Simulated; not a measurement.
# Si_i (6-fold void) (+3) in a 126-atom cell of Si3N4 (P6_3/m), part 2 of 2

How does the lattice of Si3N4 (P6_3/m) respond to Si_i (6-fold void) at charge +3, and which states lie at the filling edge? The model is a cell of 126 host atoms with 1 Si put in.

Plane-wave PAW DFT, PBEsol; relaxation and single points of a defect supercell at fixed charge in a uniform background.

So far. Step 2 (Relaxing the atoms, PBEsol): Among the atoms that came to bonding distance: N121–Si127 1.97 Å (from 2.52).

### Step 3. Levels and charges at this geometry

Level of this step: plane-wave PAW DFT, PBEsol; single point of a charged defect supercell on the structure relaxed with PBEsol; PAW set soft_1.

Defect states can disperse in a cell of this size, so the energy is taken again at a 2×2×2 shifted mesh, on the relaxed structure. This run also reports how far each state near the gap is spread, and the spin density at the nuclei.

The sampling is now a 2×2×2 shifted mesh.

qp3_M1.point/input.yaml reads:

```yaml
crystal:
  checkpoint: "../qp3_M1.relax.run"
  host: checkpoint
total_charge: 3
basis:
  ecutwfc: 420
  xc_grid: 2
hamiltonian:
  xc: pbesol
  pseudopotentials: { kind: paw, paw: { folder: soft_1 }, xc_functional: pbe }
kpoints:
  mp_grid: { grid: [2, 2, 2], shift: [0.5, 0.5, 0.5] }
magnetization:
  spin_polarized: true
  initial_magnetization: 1
  spin_locking: { lock_magnetization: hard }
scf:
  occupations: { method: fermi_dirac, width: 0.01 }
  max_iter: 80
output:
  forces: true
  eigenvalues: true
  charged_corrections:
    epsilon: [4.29, 4.29, 4.37]
    static_epsilon: [8.29, 8.29, 8.25]
    defect_position: [0.0, 1.0, 0.666667]
  eigenstates: { localisation: true }
  populations: true
  efg: {}
checkpoint:
  read: "../qp3_M1.relax.run"
  write: "../qp3_M1.point.run"
  compress: false
  write_wavefunctions: false
  write_every: 100000
```

Command:

```bash
> dft run input.yaml --threads 4 --pin off --max-ram 15073MiB --backend cpu --events-out ev --progress --plain --runs-dir out
```

Numbers of over 12 decimals in the logs are rounded to 6 here.

Output:

```text
[...]
crystal.checkpoint: the structure is that of <dir>, a `relax` run, at its step 15: its result, under pbesol at a charge of 3 e; 127 atoms read, 0 with a starting moment; crystal.structure_sha256 for this input is
[...]
Crystal: 127 atoms, lattice volume = 1318.628 Å³
Basis set: ecut = 420 eV, 25805 PW (Γ), exchange–correlation on 180×180×120 points (8 copies of the dense FFT grid, shifted against one another)
Bands: 416, of which v1, the nominal top of the filled ones, is band 289 counted from 1 (288 counted from 0)
Symmetry: 1 space group operations
[...]
k-points: 4 of 8 (time reversal used)
[...]
Starting moments: Σ|m| = 1 μB on 127 of 127 sites; this step starts from the density that it was given
[...]
SCF iter   7: F=-61609.664851 eV  HF=-61609.664851 eV  |F-HF|=1.24e-9  |Δ(HF+E_count)|=   1.10e-8  Δρ=3.01e-7 (↑2.83e-7 ↓3.01e-7)  dr2=4.98e-9  dr2_m=5.38e-11  M=1.000 μB ∫|m|=1.078 μB  ethr=2.27e-12  ⟨swp⟩=3.0  Hψ=7067  notcnv=0
SCF 1 converged in 7 iterations: F = -61609.664851 eV  dr2 = 4.98e-9
[...]
SCF converged after 7 iterations
Stability checked in part: among states of this total moment the steps that led to this state did not find it unstable. No probe was made; neither looks for a lower state of another moment (fixed_total_moment; see scf.lower_state_search)
Magnetization: 1.0000 μB (289.0000 up, 288.0000 down)
Absolute magnetization: 1.0786 μB (∫|ρ↑−ρ↓|, with the PAW one-centre terms)
[...]
Per-site moments (μB) at R_I (Å): [(-3.889389478748636e-5, 0.711394), (9.622769508404041e-6, 0.716226), (-9.548602630618729e-6, 0.714296), [... 124 left out ...]
Free energy (F): -61609.664851 eV
[...]
Internal energy: -61609.664850 eV  (E = F + TS)
E sigma→0 (E₀):  -61609.664851 eV
Entropy (-TS):   -0.000001 eV (-0.000 meV/atom)
Fermi energy:    8.315181 (↑ 9.206136, ↓ 8.312011) eV
[...]
--- Forces (eV/Å), atoms counted from 1 ---
  atom   1  Si    -0.00454180     0.01047187     0.00701456
  atom   2  Si     0.00114882    -0.00592623     0.00147875
  [... 40 atoms left out ...]
  atom  43  Si    -0.00000704     0.00654690     0.00025915
  [... 25 atoms left out ...]
  atom  69  N     -0.00461939    -0.01078220    -0.01220969
  [... 6 atoms left out ...]
  atom  76  N      0.00517809     0.01788572     0.00452733
  [... 7 atoms left out ...]
  atom  84  N     -0.01237907    -0.00832121    -0.00246945
  [... 3 atoms left out ...]
  atom  88  Si    -0.01420469     0.00472776    -0.00789409
  [... 4 atoms left out ...]
  atom  93  Si    -0.00997094     0.01029761     0.00095932
  [... 18 atoms left out ...]
  atom 112  N      0.01826928    -0.00097768     0.01039620
  [... 4 atoms left out ...]
  atom 117  N     -0.01548352    -0.01272362     0.00824958
  [... 3 atoms left out ...]
  atom 121  N      0.00404670     0.00329572    -0.00160965
  [... 5 atoms left out ...]
  atom 127  Si     0.01376621    -0.01959698    -0.00123352
  max |Σ_I F_I| component: 5.15e-6 eV/Å
--- PAW observables at the nuclei: V_zz in 10²¹ V/m², potentials from the cell's mean, atoms counted from 1 ---
  [... 84 lines on atoms farther from the defect left out ...]
  atom  43  Si V_zz =    -2.382044   η = 0.8618   by run symmetry: allowed
            electrostatic potential = -1359.681684 V   contact ρ = 12820.660732 e/Å³   contact ρ_s (e/Å³): all electrons -0.024909, valence -0.024077
  [... 50 lines on atoms farther from the defect left out ...]
  atom  69  N  V_zz =    -2.545340   η = 0.1542   by run symmetry: allowed
[...]
atom  76  N  V_zz =    +1.412490   η = 0.8718   by run symmetry: allowed
[...]
atom  84  N  V_zz =    +1.129839   η = 0.9421   by run symmetry: allowed
[...]
atom  88  Si V_zz =    +3.697768   η = 0.9918   by run symmetry: allowed
[...]
atom  93  Si V_zz =    +2.632377   η = 0.6751   by run symmetry: allowed
[...]
atom 112  N  V_zz =    -2.115936   η = 0.1051   by run symmetry: allowed
[...]
atom 117  N  V_zz =    -2.078573   η = 0.2922   by run symmetry: allowed
[...]
atom 121  N  V_zz =    -1.375139   η = 0.6047   by run symmetry: allowed
[...]
atom 127  Si V_zz =    -3.908839   η = 0.9851   by run symmetry: allowed
[...]
F Makov-Payne    = n/a  (the rows are of the electrons' constant alone; dft place-levels tells what screens the charge)
[...]
--- Band table (eV; the first three rows and the last of 8) ---
[...]
[... further k-points left out ...]
--- Löwdin populations: 127 sites ---
  site symbol       q [e]    m [muB]
     0     Si      2.6280    -0.0001
     1     Si      2.6284    -0.0000
  [... 40 atoms left out ...]
    42     Si      2.6554    -0.0044
  [... 25 atoms left out ...]
    68      N      5.8447     0.0880
  [... 6 atoms left out ...]
    75      N      5.7798     0.0814
  [... 7 atoms left out ...]
    83      N      5.7834     0.0794
  [... 3 atoms left out ...]
    87     Si      2.6681    -0.0039
  [... 4 atoms left out ...]
    92     Si      2.6497    -0.0045
  [... 18 atoms left out ...]
   111      N      5.8319     0.0999
  [... 4 atoms left out ...]
   116      N      5.8364     0.0965
  [... 3 atoms left out ...]
   120      N      5.7860     0.0458
  [... 5 atoms left out ...]
   126     Si      3.0912     0.4270
  spilling = 0.013914 (of n_electrons = 577.000000)
```

Run time: 7.1 min. Hardware: 4 threads of Arm Neoverse V2, shared host; peak memory 9.8 GiB; 27 min of CPU time.

In the SCF lines HF is the Harris–Foulkes energy and dr2 the Hartree energy of the density residual, in eV; the loop may stop once dr2 is under the threshold and the program's other checks hold. Hψ counts applications of the Hamiltonian.

Under PBEsol at a 2×2×2 shifted mesh the largest force component on this structure is 0.02 eV/Å.

From eigenstates.tsv, first k-point; energies on the run's zero. The participation number counts the atoms that a state is spread over, of 127; bands count from 0.

```csv
spin,band,energy (eV),occupation,participation,largest share on,share
down,282,7.762,1.00,41.5,N24,0.08
down,283,7.815,1.00,51.6,N19,0.04
down,284,7.921,1.00,35.6,N66,0.07
down,285,7.959,1.00,27.1,N103,0.09
down,286,8.004,1.00,50.3,N24,0.08
down,287,8.100,1.00,35.1,N108,0.07
down,288,8.439,0.00,6.6,Si127,0.33
down,289,10.653,0.00,4.0,Si127,0.48
down,290,12.319,0.00,16.1,Si127,0.20
down,291,12.346,0.00,18.0,Si127,0.17
down,292,12.730,0.00,45.3,Si60,0.05
up,283,7.807,1.00,51.0,N19,0.05
up,284,7.911,1.00,41.5,N66,0.07
up,285,7.932,1.00,26.6,Si127,0.13
up,286,7.956,1.00,27.7,N19,0.09
up,287,8.028,1.00,43.2,Si127,0.08
up,288,8.095,1.00,35.2,N108,0.07
up,289,10.232,0.00,3.7,Si127,0.51
up,290,12.179,0.00,11.8,Si127,0.25
up,291,12.245,0.00,14.5,Si127,0.20
up,292,12.714,0.00,39.9,Si60,0.05
up,293,12.753,0.00,65.4,Si52,0.04
```

Under PBEsol at the first k-point of a 2×2×2 shifted mesh, the highest filled state is spin down, spread over 35 of 127 atoms, and the lowest empty one, 0.34 eV above it, is spin down, spread over 7 of 127 atoms.

Valence electrons by atom (Löwdin), nearest atoms first, with the excess over far atoms of the same element, which can also hold differences between inequivalent host sites (the log counts sites from 0):

| atom | distance from the centre (Å) | electrons | excess |
| --- | --- | --- | --- |
| Si127 | 0.37 | 3.091 | 0.463 |
| N84 | 2.27 | 5.783 | -0.109 |
| N76 | 2.28 | 5.780 | -0.112 |
| N121 | 2.30 | 5.786 | -0.106 |
| N112 | 2.44 | 5.832 | -0.060 |
| N117 | 2.44 | 5.836 | -0.056 |
| N69 | 2.47 | 5.845 | -0.047 |
| Si93 | 2.83 | 2.650 | 0.021 |

The largest moments in the atoms' spheres: Si127 0.16, N112 0.07, N117 0.07, N69 0.06, N76 0.06, N84 0.06 μB.

Isotropic hyperfine couplings from the contact spin densities (Fermi contact term with core polarisation, no dipolar part), the largest:

```csv
atom,isotope,distance from the centre (Å),contact spin density (e/Å³),A (MHz)
Si127,29Si,0.37,13.2,-1738.4
N84,14N,2.27,0.209,10.0
N76,14N,2.28,0.194,9.3
N112,14N,2.44,0.113,5.4
N117,14N,2.44,0.109,5.2
Si57,29Si,2.86,-0.0378,5.0
N121,14N,2.30,0.0984,4.7
Si88,29Si,2.86,-0.0319,4.2
Si102,29Si,2.92,-0.0303,4.0
Si52,29Si,2.95,-0.0289,3.8
```

### Step 4. Results

| Property | Result |
| --- | --- |
| charge | +3 |
| total moment | 1.00 μB, locked in the input |
| energy gained in the first finished relaxation of this state as set up | 6.12 eV, from the start as set up |
| largest displacement from the places given at the start | 0.37 Å |
| neighbours of Si127 | N 1.97, N 2.11, N 2.11, Si 2.61, N 2.64, N 2.65, Si 2.68 Å |
| highest filled state at the first k-point | spin down, spread over 35 of 127 atoms |
| lowest empty state at the first k-point | 0.34 eV above it, spin down, spread over 7 of 127 atoms |
| largest contact hyperfine coupling | -1738 MHz (29Si, Si127) |

What this shows: At charge +3 the cell relaxes by 6.12 eV from its start (a figure that depends in part on that start) in its first finished relaxation; after the last one (PBEsol) atoms stand up to 0.37 Å from the places given at the start; at the first k-point the highest filled state is spread over 35 of 127 atoms and the lowest empty one lies 0.34 eV above it. The energy fell by 6.118 eV from the randomly displaced start; against the sites as typed, Si127 ends farthest off, by 0.37 Å, once the mean shift is taken out. Limits: the images are only 8.7 Å apart; PBEsol makes the gap too small and tends to spread out bound carriers.

[Logs are printed without paths, hosts, clocks, repeated set-up lines and the standing remarks that a program may print on its own settings, such as how far it seeks lower states.]

[Hosts, paths, dates, database ids (printed as entryN), source tags and the programs' standing remarks are cut or masked in the printed files.]

[A defect's name tells the site on which it was built; relaxed atoms can leave that site.]

[For some hosts the program warned that the k-mesh of the response run may be too coarse for force constants and the static dielectric constant; such warnings are not shown here.]
